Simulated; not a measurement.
**ZnO (P6_3mc): relaxation for a chemical potential**

Wanted: ZnO (P6_3mc) at rest, in the settings of the defect cells.

Main program and level: unnamed code; plane-wave PAW DFT, r2SCAN; relaxation of a reference phase for chemical potentials; PAW set soft_1.

Experimental background.

For ZnO, wurtzite (polycrystalline, from oxalate precursor, 298 K), “Local structures of polar wurtzites Zn1-xMgxO studied by Raman and 67Zn/25Mg NMR spectroscopies and by total neutron scattering” (2008, arxiv:0808.0492) gives, by time-of-flight neutron powder diffraction: lattice constant a (a, Rietveld) 3.24945 ± 1e-05 Å; lattice constant c (c, Rietveld) 5.20574 ± 3e-05 Å.

**1. The starting structure**

It takes space group P6_3mc (No. 186, hexagonal). Conventional cell: a = 3.237 Å, b = 3.237 Å, c = 5.222 Å, α = 90.00°, β = 90.00°, γ = 120.00°. Nearest to Zn lie 4 O at 1.97 to 1.98 Å. Nearest to O lie 4 Zn at 1.97 to 1.98 Å. Farther neighbours and most contacts between anions are not listed.

**2. Reference phase**

Cell and atoms are relaxed together, until forces and stress fall under their thresholds.

The input, r2scan/input.yaml:

```yaml
crystal:
  lattice:
    - [3.237351, 0.0, 0.0]
    - [-1.6186755, 2.8036282, 0.0]
    - [0.0, 0.0, 5.2220613]
  atoms:
    - { symbol: Zn, position: [0.66666667, 0.33333333, 0.5005917] }
    - { symbol: Zn, position: [0.33333333, 0.66666667, 0.0005917] }
    - { symbol: O, position: [0.66666667, 0.33333333, 0.8797183] }
    - { symbol: O, position: [0.33333333, 0.66666667, 0.3797183] }
basis:
  ecutwfc: 500
  xc_grid: 2
hamiltonian:
  xc: r2scan
  pseudopotentials: { kind: paw, paw: { folder: soft_1 } }
kpoints:
  mp_grid: { grid: [9, 9, 5] }
scf:
  occupations: { method: fermi_dirac, width: 0.01 }
  max_iter: 150
output:
  forces: true
  stress: true
relax:
  f_tol: 0.01
  max_steps: 60
  cell: {}
checkpoint:
  write: "../r2scan.run"
  compress: false
  write_wavefunctions: false
  write_every: 100000
```

The run is started by

```
> dft run input.yaml --threads 4 --pin off --max-ram 6594MiB --backend cpu --events-out ev --progress --plain --runs-dir out
```

Numbers of over 12 decimals in the logs are rounded to 6 here.

The log of the run:

```text
[... repeated set-up lines and file paths are left out, and long positions are rounded to six places ...]
Engine: dft, aarch64-unknown-linux-gnu
Pseudopotentials: kind: paw
Pseudopotential: Zn, paw, valence charge 12, recommended cutoff 500 eV (meta_gga), soft_1/Zn.paw
Pseudopotential: O, paw, valence charge 6, recommended cutoff 500 eV (meta_gga), soft_1/O.paw
Functional definition: r2SCAN
  parameter k0 = 0.174
  parameter k1 = 0.065
  parameter a1 = 4.9479
  exchange = r2scan_x(k0 = k0, k1 = k1, a1 = a1)
  correlation = r2scan_c
Crystal: 4 atoms, lattice volume = 47.397 Å³
Basis set: ecut = 500 eV, 1177 PW (Γ), exchange–correlation on 48×48×80 points (8 copies of the dense FFT grid, shifted against one another)
Bands: 22, of which v1, the nominal top of the filled ones, is band 18 counted from 1 (17 counted from 0)
Symmetry: 12 space group operations
Space group: P63mc (ITA 186), of the structure as read, at distance tolerance 3.6e-5 Å
k-points: 36 of 405 (time reversal used)
Non-local potential: Zn, projectors of the file, l = 0: 2, l = 1: 2, l = 2: 3, l = 3: 1
Non-local potential: O, projectors of the file, l = 0: 2, l = 1: 2, l = 2: 1
PAW form: soft (Blöchl's): semilocal exchange-correlation on the pseudo side does not see the compensation charge
PAW frozen core: Zn, regenerated for the run's functional (the file was generated under x = pbe(κ = 0.804, μ = 0.219515), c = pbe(β = 0.066725))
PAW frozen core: O, regenerated for the run's functional (the file was generated under x = pbe(κ = 0.804, μ = 0.219515), c = pbe(β = 0.066725))
PAW one-centre angular grid: Zn, 590 points (default); XC on 160 Gauss nodes
PAW one-centre angular grid: O, 302 points (default); XC on 160 Gauss nodes
Initial density: superposition of atomic densities (chi_scale 0.1, normalization cell, long waves kept (reshape's long-wave potential 0.00 eV rms))
Initial wavefunctions: pseudopotential atomic-orbital guess
Functional: x = r2scan, c = r2scan; τ floored in thin density (d = 2e-4 eV/Å³)
SCF iter   1: F=—  HF=-7790.854705 eV  |F-HF|=—  |Δ(HF+E_count)|=         —  Δρ=1.24e-1  dr2=3.83e0  dr2_τ=8.65e-2  ethr=3.10e-3  ⟨swp⟩=6.1  Hψ=4109  notcnv=0
preconditioner: auto → Resta (q_TF=auto, 2.606 Å⁻¹)  ε∞=5.7  [insulator: Δε(μ)=1.673 eV  Ē_g=14.865 eV  σ=0.010 eV  W_gap=1.00  n_scr=22 (ndim 8)  ℏωp=32.4 eV  f_vac=0.000  D(μ)=0.00/eV (n_scr^D=0)  ε∞_Penn≈5.7]
SCF iter   2: F=—  HF=-7789.894044 eV  |F-HF|=—  |Δ(HF+E_count)|=   9.61e-1  Δρ=3.01e-2  dr2=3.58e-1  dr2_τ=1.73e-2  ethr=3.10e-3  ⟨swp⟩=3.0  Hψ=1935  notcnv=0
SCF iter   3: F=—  HF=-7789.853839 eV  |F-HF|=—  |Δ(HF+E_count)|=   4.02e-2  Δρ=2.15e-2  dr2=1.72e-1  dr2_τ=3.93e-3  ethr=9.95e-4  ⟨swp⟩=2.0  Hψ=1800  notcnv=0
SCF iter   4: F=—  HF=-7789.854138 eV  |F-HF|=—  |Δ(HF+E_count)|=   3.00e-4  Δρ=8.19e-3  dr2=1.49e-2  dr2_τ=5.78e-4  ethr=4.78e-4  ⟨swp⟩=2.7  Hψ=1546  notcnv=0
SCF iter   5: F=—  HF=-7789.865403 eV  |F-HF|=—  |Δ(HF+E_count)|=   1.13e-2  Δρ=3.06e-3  dr2=3.93e-3  dr2_τ=1.63e-4  ethr=4.15e-5  ⟨swp⟩=2.9  Hψ=1865  notcnv=0
SCF iter   6: F=—  HF=-7789.864425 eV  |F-HF|=—  |Δ(HF+E_count)|=   9.78e-4  Δρ=1.40e-3  dr2=4.71e-4  dr2_τ=9.61e-6  ethr=1.09e-5  ⟨swp⟩=2.6  Hψ=1564  notcnv=0
SCF iter   7: F=—  HF=-7789.864534 eV  |F-HF|=—  |Δ(HF+E_count)|=   1.09e-4  Δρ=3.38e-4  dr2=3.58e-5  dr2_τ=1.53e-6  ethr=1.31e-6  ⟨swp⟩=2.0  Hψ=1511  notcnv=0
SCF iter   8: F=—  HF=-7789.864531 eV  |F-HF|=—  |Δ(HF+E_count)|=   3.05e-6  Δρ=5.25e-5  dr2=1.06e-6  dr2_τ=1.52e-8  ethr=9.95e-8  ⟨swp⟩=2.0  Hψ=1361  notcnv=0
SCF iter   9: F=-7789.864531 eV  HF=-7789.864531 eV  |F-HF|=1.68e-9  |Δ(HF+E_count)|=   1.91e-7  Δρ=7.57e-6  dr2=2.05e-8  dr2_τ=1.22e-9  ethr=2.78e-10  ⟨swp⟩=3.2  Hψ=3586  notcnv=0
SCF 1 converged in 9 iterations: F = -7789.864531 eV  dr2 = 2.05e-8
  greatest PAW one-centre occupation: 0.987 electrons in one spin orbital (limit 2), on the Zn atom at site 0 (counted from 0), in its partial waves of l = 2
relax step   1: F+E_penalty+E_count = -7789.86453089 eV  Δ(F+E_penalty+E_count) = +0.000e0 eV  max|allowed force component| = 6.142e-3 eV/Å  Δτ_max = 0.0000 Å  P = -0.499 GPa  Ω = 47.397 Å³  (9 SCF iters, dr2 threshold 1.00e-7 eV, accepted)
[... the SCF cycles and remarks between the steps are left out from here to the last step ...]
relax step   2: F+E_penalty+E_count = -7789.86481983 eV  Δ(F+E_penalty+E_count) = -2.889e-4 eV  max|allowed force component| = 6.292e-3 eV/Å  Δτ_max = 0.0004 Å  P = -0.235 GPa  Ω = 47.313 Å³  energy of the carried Pulay correction = +8.106e-5 eV  (4 SCF iters, dr2 threshold 4.00e-7 eV, accepted)
relax step   3: F+E_penalty+E_count = -7789.86495829 eV  Δ(F+E_penalty+E_count) = -1.385e-4 eV  max|allowed force component| = 4.084e-3 eV/Å  Δτ_max = 0.0005 Å  P = +0.007 GPa  Ω = 47.236 Å³  energy of the carried Pulay correction = +1.550e-4 eV  (5 SCF iters, dr2 threshold 1.39e-7 eV, accepted)
Initial wavefunctions: pseudopotential atomic-orbital guess (no wavefunctions were taken with the density)
iter 1 solved again at ethr=1.64e-7 eV; its pass at ethr=3.10e-3 eV (dr2=5.92e-5 eV) is discarded
SCF iter   1: F=—  HF=-7789.864796 eV  |F-HF|=—  |Δ(HF+E_count)|=         —  Δρ=2.18e-5  dr2=1.04e-7  dr2_τ=2.48e-8  ethr=1.64e-7  ⟨swp⟩=3.1  Hψ=6479  notcnv=0
SCF iter   2: F=—  HF=-7789.864797 eV  |F-HF|=—  |Δ(HF+E_count)|=   5.92e-7  Δρ=1.25e-5  dr2=2.80e-8  dr2_τ=3.99e-9  ethr=2.90e-10  ⟨swp⟩=2.2  Hψ=1467  notcnv=0
SCF iter   3: F=—  HF=-7789.864797 eV  |F-HF|=—  |Δ(HF+E_count)|=  2.33e-10  Δρ=3.77e-6  dr2=3.44e-9  dr2_τ=6.37e-10  ethr=7.78e-11  ⟨swp⟩=2.0  Hψ=1437  notcnv=0
SCF iter   4: F=—  HF=-7789.864797 eV  |F-HF|=—  |Δ(HF+E_count)|=  5.46e-10  Δρ=7.11e-7  dr2=2.45e-10  dr2_τ=9.52e-12  ethr=9.57e-12  ⟨swp⟩=2.1  Hψ=1274  notcnv=0
SCF iter   5: F=—  HF=-7789.864797 eV  |F-HF|=—  |Δ(HF+E_count)|=  2.76e-10  Δρ=9.34e-7  dr2=2.55e-10  dr2_τ=9.41e-12  ethr=1.00e-12  ⟨swp⟩=5.0  Hψ=3432  notcnv=0
SCF iter   6: F=-7789.864797 eV  HF=-7789.864797 eV  |F-HF|=7.28e-12  |Δ(HF+E_count)|=  3.73e-11  Δρ=2.41e-7  dr2=2.47e-11  dr2_τ=1.29e-12  ethr=1.00e-12  ⟨swp⟩=3.8  Hψ=3845  notcnv=0
SCF 4 converged in 6 iterations: F = -7789.864797 eV  dr2 = 2.47e-11
relax step   4: F+E_penalty+E_count = -7789.86479674 eV  Δ(F+E_penalty+E_count) = +1.616e-4 eV  max|allowed force component| = 4.106e-3 eV/Å  Δτ_max = 0.0000 Å  P = +0.006 GPa  Ω = 47.236 Å³  stress off target by 2.35e-2 GPa  SCF on the basis re-selected at this cell (its energy is not comparable with the rows above)  (6 SCF iters)
basis re-selected at this cell: Δ(F+E_penalty+E_count) = +1.616e-4 eV, ΔP = -0.000 GPa vs the last step (what re-selecting the basis moved, of the pressure what is left beyond the Pulay correction that the steps carried, after the strain that the cell walked [...]
SCF converged after 6 iterations
Free energy (F): -7789.864797 eV
Harris-Foulkes:  -7789.864797 eV  (|F-HF|=7.28e-12)
Internal energy: -7789.864797 eV  (E = F + TS)
E sigma→0 (E₀):  -7789.864797 eV
Fermi energy:    7.539145 eV
--- Per-component energies (eV) ---
  E_band       = 47.852480
  E_kinetic    = 629.976088
  E_local      = -4446.294255  (includes V_loc(G=0)·N_el)
  E_nonlocal   = 1767.652784
  E_hartree    = 1676.907568
  E_xc         = -280.241427
  E_vxc        = -304.724747  (∫ρ·V_xc dr)
  E_paw        = -4167.122648  (= ΣΔE_a)
  E_vpaw       = -970.520574  (= ΣTr[D̂ρ^β])
  E_aug_tail   = 0.000657  (compensation charges beyond the density's cutoff)
  E_vtau       = 17.947472  (kinetic-family band-sum trace: ∫τ·v_τ [+ j·A + Jᵃ·Aᵃ] dr)
  E_ewald      = -2970.314448
  E_core_change = -0.429116  (= ΣΔE_core)
  E_smearing   = -0.000000  (= −TS)
  E_closure    = -0.000000  (closes the sum)
  Σ components = -7789.864797   (vs F -7789.864797, Δ=0.00e0)
--- Forces (eV/Å), atoms counted from 1 ---
  atom   1  Zn     0.00000000    -0.00000000    -0.00374647
  atom   2  Zn    -0.00000000     0.00000000    -0.00374647
  atom   3  O      0.00000000     0.00000000     0.00446474
  atom   4  O      0.00000000    -0.00000000     0.00446474
  max |Σ_I F_I| component: 1.44e-3 eV/Å
--- Stress (GPa, compression-positive) ---
       -0.002398      -0.000000      -0.000000
       -0.000000      -0.002398      -0.000000
       -0.000000      -0.000000       0.023509
  P = ⅓ Tr σ = 0.0062 GPa (0.062 kbar)
--- Relaxed structure (3 steps of the walk, 3 accepted, 1 SCFs on fresh bases) ---
  F+E_penalty+E_count = -7789.86479674 eV   max|allowed force component| = 4.106e-3 eV/Å   (the final SCF, on the basis selected at the relaxed cell)
  cell:  # Å, volume = 47.2357 Å³
    - [3.234909, 0, 0]
    - [-1.617455, 2.801514, 0]
    - [0.0, 0.0, 5.212129]
  atoms:
    - { symbol: Zn, position: [0.666667, 0.333333, 0.500415] }
    - { symbol: Zn, position: [0.333333, 0.666667, 0.000415] }
    - { symbol: O, position: [0.666667, 0.333333, 0.879895] }
    - { symbol: O, position: [0.333333, 0.666667, 0.379895] }
```

Run time: 6.7 s. Hardware: 4 threads of Arm Neoverse V2, shared host; peak memory 0.41 GiB; 25 s of CPU time.

Step by step:

```csv
step,energy less that of the first step (eV),largest force component (eV/Å),pressure (GPa),volume (Å³)
1,0.0000,0.0061,-0.50,47.40
2,-0.0003,0.0063,-0.24,47.31
3,-0.0004,0.0041,0.01,47.24
4*,-0.0003,0.0041,0.01,47.24
```

Relaxation steps marked * repeat the geometry before them on a plane-wave basis chosen anew for their cell, so energy and pressure can jump there.

Forces are held to the 12 operations that the run works with; a distortion that breaks them can't arise in this run.

```csv
"conventional cell, symmetrised",before,after,change
a (Å),3.237,3.235,-0.1 %
b (Å),3.237,3.235,-0.1 %
c (Å),5.222,5.212,-0.2 %
volume (Å³/atom),11.85,11.81,-0.3 %
```

The relaxed structure:

```xyz
4
Lattice="3.2349 0.0000 0.0000 -1.6175 2.8015 0.0000 0.0000 0.0000 5.2121" Properties=species:S:1:pos:R:3 pbc="T T T"
Zn    1.6175    0.9338    2.6082
Zn    0.0000    1.8677    0.0022
O     1.6175    0.9338    4.5861
O     0.0000    1.8677    1.9801
```

This step gave:

| Quantity | Value |
| --- | --- |
| energy per atom on the program's zero | -1947.4662 eV |

**3. Results**

```yaml
formation_energy_from_zn_hcp_and_o_o2_molecule: -1.633 eV/atom
volume_per_atom_start_and_end: 11.85 and 11.81 Å³
cell_vectors_at_the_end_lengths: 3.235, 3.235, 5.212 Å
```

**Reading.** The cell shrank by 0.3 % in volume. The energy per atom is on the program's own zero and has a meaning only in differences between runs alike.

Computed beside measured:

| quantity | measured | r2SCAN |
| --- | --- | --- |
| lattice constant a (Å) | 3.24945 | 3.235 (-0.4 %) |
| lattice constant c (Å) | 5.20574 | 5.212 (+0.1 %) |

Measured values from arxiv:0808.0492 (2008).

Verdict: The lattice constant a is off by -0.4 %: good agreement. The lattice constant c is off by +0.1 %: good agreement. The grades are ours: good and fair within 0.7 and 1.5 % for the lattice constant a and 0.8 and 2 % for the lattice constant c. Zero-point motion and thermal expansion (measured at up to 298 K) are not in the computed lattice constants.

[Logs are printed without paths, hosts, clocks, repeated set-up lines and the standing remarks that a program may print on its own settings, such as how far it seeks lower states.]

[Elemental Th, Pa, Ac and Ra were run at their measured lattice, without relaxation.]

[Hosts, paths, dates, database ids (printed as entryN), source tags and the programs' standing remarks are cut or masked in the printed files.]
